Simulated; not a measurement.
# The substitutional impurity Te_O in Al2O3 (R-3c) at charge 0, part 2 of 2

Wanted: the geometry of Te_O at charge 0 in Al2O3 (R-3c), and the states that it brings. We take a cell of 80 host atoms with 1 O taken out and 1 Te put in.

Plane-wave PAW DFT, PBEsol; relaxation and single points of a defect supercell.

So far: Set-up; Relaxation, PBEsol.

## Step 3: Levels and charges at this geometry

Level of this step: plane-wave PAW DFT, PBEsol; single point of a neutral defect supercell on the structure relaxed with PBEsol; PAW set soft_1.

The relaxed structure is kept and the sampling changed to a 2×2×2 shifted mesh. This run also reports how far each state near the gap is spread.

The sampling is now a 2×2×2 shifted mesh.

The input, q0.point/input.yaml:

```yaml
crystal:
  checkpoint: "../q0.relax.run"
  host: checkpoint
basis:
  ecutwfc: 420
  xc_grid: 2
hamiltonian:
  xc: pbesol
  pseudopotentials: { kind: paw, paw: { folder: soft_1 }, xc_functional: pbe }
kpoints:
  mp_grid: { grid: [2, 2, 2], shift: [0.5, 0.5, 0.5] }
scf:
  occupations: { method: fermi_dirac, width: 0.01 }
  max_iter: 100
output:
  forces: true
  eigenvalues: true
  charged_corrections:
    epsilon: [3.29, 3.29, 3.26]
    static_epsilon: [9.66, 9.66, 11.75]
    defect_position: [0.625, 0.277916, 0.472084]
  eigenstates: { localisation: true }
  populations: true
  band_densities: [{ bands: [v1, v1] }, { bands: [c1, c1] }]
  write_density: true
  write_potential: true
  volumetric_format: npy
checkpoint:
  read: "../q0.relax.run"
  write: "../q0.point.run"
  compress: false
  write_wavefunctions: false
  write_every: 100000
```

Launch:

```bash
$ dft run input.yaml --threads 4 --pin off --max-ram 7536MiB --backend cpu --events-out ev --progress --plain --runs-dir out
```

Numbers of over 12 decimals in the logs are rounded to 6 here.

The log of the run:

```text
[...]
crystal.checkpoint: the structure is that of <dir>, a `relax` run, at its step 6: its result, under pbesol at a charge of 0 e; 80 atoms read, 0 with a starting moment; crystal.structure_sha256 for this input is
[...]
Crystal: 80 atoms, lattice volume = 684.717 Å³
Basis set: ecut = 420 eV, 13355 PW (Γ), exchange–correlation on 144×144×144 points (8 copies of the dense FFT grid, shifted against one another)
Bands: 277, of which v1, the nominal top of the filled ones, is band 197 counted from 1 (196 counted from 0)
Symmetry: 1 space group operations
[...]
k-points: 4 of 8 (time reversal used)
[...]
Stability of the state it starts from, as read at its close in the unpolarized treatment: not read negative (Ritz values of 1 − χ₀K, real part plus size of imaginary part, from 1.2 to 1.8, by its mixing steps under no symmetry)
[...]
iter 1 solved again at ethr=2.81e-7 eV; its pass at ethr=3.10e-3 eV (dr2=1.11e-3 eV) is discarded
[...]
SCF iter   6: F=-50160.285748 eV  HF=-50160.285748 eV  |F-HF|=2.16e-9  |Δ(HF+E_count)|=   2.30e-8  Δρ=2.13e-6  dr2=2.63e-8  ethr=2.54e-11  ⟨swp⟩=15.0  Hψ=8104  notcnv=0
SCF 1 converged in 6 iterations: F = -50160.285748 eV  dr2 = 2.63e-8
[...]
SCF converged after 6 iterations
Free energy (F): -50160.285748 eV
[...]
Internal energy: -50160.285748 eV  (E = F + TS)
E sigma→0 (E₀):  -50160.285748 eV
Fermi energy:    12.424230 eV
[...]
--- Forces (eV/Å), atoms counted from 1 ---
  atom   1  Al     0.00147279    -0.00167661     0.00081673
  atom   2  Al    -0.01793918     0.00589944    -0.01289996
  [... 13 atoms left out ...]
  atom  16  O      0.01148351     0.00858353     0.00959726
  [... 1 atom left out ...]
  atom  18  O     -0.00637559     0.00962186     0.00397543
  [... 22 atoms left out ...]
  atom  41  Al     0.00484640     0.01515800     0.01418632
  [... 3 atoms left out ...]
  atom  45  O      0.00562464     0.00028341     0.00402988
  [... 3 atoms left out ...]
  atom  49  Te     0.00905992    -0.01563562    -0.00140542
  [... 3 atoms left out ...]
  atom  53  Al    -0.00460459    -0.00035995    -0.01358596
  atom  54  Al     0.00374734     0.00271134     0.01407844
  [... 3 atoms left out ...]
  atom  58  O     -0.00623952     0.01185588    -0.00504335
  [... 21 atoms left out ...]
  atom  80  O     -0.01553083    -0.00537345    -0.01042614
  max |Σ_I F_I| component: 2.67e-5 eV/Å
--- Band table (eV) ---
[...]
[... further k-points left out ...]
--- Löwdin populations: 80 sites ---
  site symbol       q [e]
     0     Al      1.7432
     1     Al      1.9391
  [... 13 atoms left out ...]
    15      O      6.7868
  [... 1 atom left out ...]
    17      O      6.7933
  [... 22 atoms left out ...]
    40     Al      1.9385
  [... 3 atoms left out ...]
    44      O      6.7759
  [... 3 atoms left out ...]
    48     Te     15.7538
  [... 3 atoms left out ...]
    52     Al      1.9023
    53     Al      1.9022
  [... 3 atoms left out ...]
    57      O      6.7939
  [... 21 atoms left out ...]
    79      O      6.7868
  spilling = 0.007944 (of n_electrons = 394.000000)
--- Band densities, each state counted as filled ---
  window                                       electrons  max residual (eV)  cut levels
  bands: [v1, v1]                               2.000000             2.7e-9           0
  bands: [c1, c1]                               2.000000             1.4e-4           0
```

It took 67 s on 4 threads of Arm Neoverse V1, shared host; peak memory 3.6 GiB; 4.2 min of CPU time.

The column dr2 measures how far the density is from self-consistency, as an energy; F and HF (Harris–Foulkes) agree once it is small.

Under PBEsol at a 2×2×2 shifted mesh the largest force component on this structure is 0.02 eV/Å.

States next to the filling edge at the first k-point, on the run's own zero (eigenstates.tsv). The participation number counts the atoms that a state is spread over, of 80; bands count from 0.

| spin | band | energy (eV) | occupation | participation | largest share on | share |
| --- | --- | --- | --- | --- | --- | --- |
| both | 191 | 7.855 | 2.00 | 36.7 | O18 | 0.05 |
| both | 192 | 7.915 | 2.00 | 19.5 | O58 | 0.14 |
| both | 193 | 7.938 | 2.00 | 15.0 | O16 | 0.16 |
| both | 194 | 9.560 | 2.00 | 7.4 | Te49 | 0.32 |
| both | 195 | 10.034 | 2.00 | 6.7 | Te49 | 0.34 |
| both | 196 | 10.445 | 2.00 | 4.8 | Te49 | 0.43 |
| both | 197 | 14.393 | 0.00 | 77.9 | O7 | 0.02 |
| both | 198 | 15.751 | 0.00 | 68.4 | Al54 | 0.03 |
| both | 199 | 16.125 | 0.00 | 21.4 | Al53 | 0.11 |
| both | 200 | 16.262 | 0.00 | 20.1 | Te49 | 0.11 |
| both | 201 | 16.532 | 0.00 | 49.6 | Al41 | 0.04 |

Under PBEsol at the first k-point of a 2×2×2 shifted mesh, the highest filled state is spread over 5 of 80 atoms, and the lowest empty one, 3.95 eV above it, is spread over 78 of 80 atoms.

Löwdin populations of the atoms near the centre, and their excess over far atoms of the same element, which can also hold differences between inequivalent host sites (the log counts sites from 0):

| atom | distance from the centre (Å) | electrons | excess |
| --- | --- | --- | --- |
| Te49 | 0.20 | 15.754 | - |
| Al53 | 2.20 | 1.902 | 0.160 |
| Al54 | 2.20 | 1.902 | 0.160 |
| Al2 | 2.36 | 1.939 | 0.197 |
| Al41 | 2.36 | 1.938 | 0.196 |
| O16 | 2.63 | 6.787 | 0.011 |
| O80 | 2.63 | 6.787 | 0.011 |
| O18 | 2.78 | 6.793 | 0.017 |

Smooth density of the highest filled band in the bc plane at fractional x = 0.625, through the centre, with atoms of Al and Te and O within 0.45 Å of it.

Values in Å⁻³, 13 rows by 16 columns, each cell a mean:
```
0.00 0.00 0.00 0.00 0.01 0.00 0.00 0.00 0.00 0.00 0.00 0.00 0.00 0.00 0.00 0.00
0.00 0.00 0.00 0.00 0.00 0.00 0.00 0.00 0.00 0.00 0.00 0.00 0.00 0.00 0.00 0.00
0.00 0.00 0.00 0.00 0.00 0.00 0.00 0.00 0.00 0.00 0.00 0.00 0.00 0.00 0.00 0.00
0.00 0.00 0.00 0.00 0.00 0.00 0.00 0.00 0.00 0.00 0.00 0.00 0.00 0.00 0.00 0.00
0.00 0.00 0.01 0.06 0.05 0.01 0.00 0.00 0.00 0.00 0.00 0.00 0.00 0.00 0.00 0.00
0.00 0.03 0.03 0.04 0.17 0.12 0.02 0.00 0.00 0.00 0.00 0.00 0.00 0.00 0.00 0.00
0.00 0.02 0.13 0.11 0.11 0.21 0.12 0.02 0.00 0.00 0.00 0.00 0.01 0.00 0.00 0.00
0.00 0.01 0.04 0.18 0.20 0.09 0.08 0.04 0.00 0.00 0.00 0.00 0.00 0.00 0.00 0.00
0.00 0.00 0.00 0.03 0.10 0.08 0.01 0.01 0.00 0.00 0.00 0.00 0.00 0.00 0.00 0.00
0.00 0.00 0.00 0.00 0.00 0.01 0.01 0.00 0.00 0.00 0.00 0.00 0.00 0.00 0.00 0.00
0.00 0.00 0.00 0.00 0.00 0.00 0.00 0.00 0.00 0.00 0.00 0.00 0.00 0.00 0.00 0.00
0.00 0.00 0.00 0.00 0.00 0.00 0.00 0.00 0.00 0.00 0.00 0.00 0.00 0.00 0.00 0.00
0.00 0.00 0.00 0.00 0.00 0.00 0.00 0.00 0.00 0.00 0.00 0.00 0.00 0.00 0.00 0.00
```
Columns run along b (10.3 Å), rows up along c (10.3 Å). Atoms in or near the plane, at fractional coordinates: Al at (0.07, 0.08), Al at (0.18, 0.18), Te at (0.30, 0.45), O at (0.27, 0.98), Al at (0.58, 0.07), Al at (0.68, 0.17), O at (0.77, 0.48), Al at (0.57, 0.57), Al at (0.67, 0.68), O at (0.78, 0.97).

Smooth density of the lowest empty band in the bc plane at fractional x = 0.625, through the centre, with atoms of Al and Te and O within 0.45 Å of it.

Ten steps, logarithmic in the rise over the least value, from '0' (-0.17 × 1e-2 Å⁻³) to '9' (3.39 × 1e-2 Å⁻³), each cell a mean:
```
44455458984444444565479964554
44445546885444444455546874454
44445554454455444445554454455
54445665544555544445555444555
55556665555555555555555555555
55566665444555555555554445555
54555555444455544555554444555
54445554444455555555555444455
55444444444456655555555544456
65544445444456665554445555566
65544555544456765554455455666
55444555554456666555588645566
44444554035444555665479964555
44444455415544444555547874454
44444444555543444445544444455
54445554445544445555554444555
55556665444443455666654445555
45566676544444456676654444555
44556666544455555676654444455
54555556544456666666555444455
55555556654456776666655544455
55555455555556666665555555555
55554455445556665654455455555
55555478854555555555588645555
```
Columns run along b (10.3 Å), rows up along c (10.3 Å). Atoms in or near the plane, at fractional coordinates: Al at (0.07, 0.08), Al at (0.18, 0.18), Te at (0.30, 0.45), O at (0.27, 0.98), Al at (0.58, 0.07), Al at (0.68, 0.17), O at (0.77, 0.48), Al at (0.57, 0.57), Al at (0.67, 0.68), O at (0.78, 0.97).

Valence density in the bc plane at fractional x = 0.625, through the centre, with atoms of Al and Te and O within 0.45 Å of it. It is the smooth field of the valence electrons, not physical close to the nuclei.

Ten steps, logarithmic in the rise over the least value, from '_' (0 e/Å³) to '@' (15 e/Å³), each cell a mean:
```
::--::....::++##%%##==..__..::----::....--**%%%%**::____..
::----::....::++****==::____::--==--::....==**##**==..__..
..::--::..____..--==--::____..::----::..__..::====--..____
__..::::..________......______..::::::..______........____
____......____....______________........__________________
____..______..::::::..________........__....::::..________
__......____..::--==--::..__..........____..::----::..____
................::------::............______::------::..__
..........::::::..::::::::................__..::::::::..__
____....::::----::..........______....::::::::..........__
____..::::--======--..______________..--==++==::..______..
::....::::--++####++--..____......__..--++####**--______..
----::..::--++%%@@@@**--..__..::::......==**%%%%++::____::
--==--::..::--**@@@@%%++::....::--::......==**##**--..__..
::----::......--++####++--..__..::--::..__..::====--..____
__::::::..____..::--==--::..____..::::..______......______
__........______......::....______......__________________
__......______........__________________....::::..________
........______..::::::..________......____..::----::..____
..........____..::----::..____........______::--==--::....
..................::::::....__............__..::::--::....
______....::::::............______......::::..............
______..::--++++==::______..________..::======::..______..
::....__::==**####==::______......__..::++####**--..____..
```
Columns run along b (10.3 Å), rows up along c (10.3 Å). Atoms in or near the plane, at fractional coordinates: Al at (0.07, 0.08), Al at (0.18, 0.18), Te at (0.30, 0.45), O at (0.27, 0.98), Al at (0.58, 0.07), Al at (0.68, 0.17), O at (0.77, 0.48), Al at (0.57, 0.57), Al at (0.67, 0.68), O at (0.78, 0.97).

## Step 4: Outcome

- charge: 0
- total moment: none, the run has no spin polarisation
- energy gained in the first finished relaxation of this state as set up: 13.23 eV, from the randomly displaced start
- largest displacement from the ideal sites: 0.51 Å
- neighbours of Te49: Al 2.26, Al 2.26, Al 2.35, Al 2.35, O 2.77, O 2.78, O 2.80, O 2.80, O 2.82, O 2.83 Å
- move of Te49 off its site: 0.20 Å
- highest filled state at the first k-point: spread over 5 of 80 atoms
- lowest empty state at the first k-point: 3.95 eV above it, spread over 78 of 80 atoms

What this shows: At charge 0 the cell relaxes by 13.23 eV from its start (a figure that depends in part on that start) in its first finished relaxation; after the last one (PBEsol) atoms stand up to 0.51 Å from the ideal sites; at the first k-point the highest filled state is spread over 5 of 80 atoms and the lowest empty one lies 3.95 eV above it. place-levels (PBEsol) holds charge 0 at 0 μB, and puts (+1/0) at 2.75 eV and (0/−1) at 6.06 eV (with band filling) above the valence top, with a gap of 6.04 eV. The energy fell by 13.228 eV from the randomly displaced start; against the sites as typed, Al41 ends farthest off, by 0.51 Å, once the mean shift is taken out. What this leaves open: PBEsol makes the gap too small and tends to spread out bound carriers; spin–orbit coupling, which can matter with heavy atoms, is left out.

[Logs are printed without paths, hosts, clocks, repeated set-up lines and the standing remarks that a program may print on its own settings, such as how far it seeks lower states.]

[Hosts, paths, dates, database ids (printed as entryN), source tags and the programs' standing remarks are cut or masked in the printed files.]

[A defect's name tells the site on which it was built; relaxed atoms can leave that site.]

[For some hosts the program warned that the k-mesh of the response run may be too coarse for force constants and the static dielectric constant; such warnings are not shown here.]
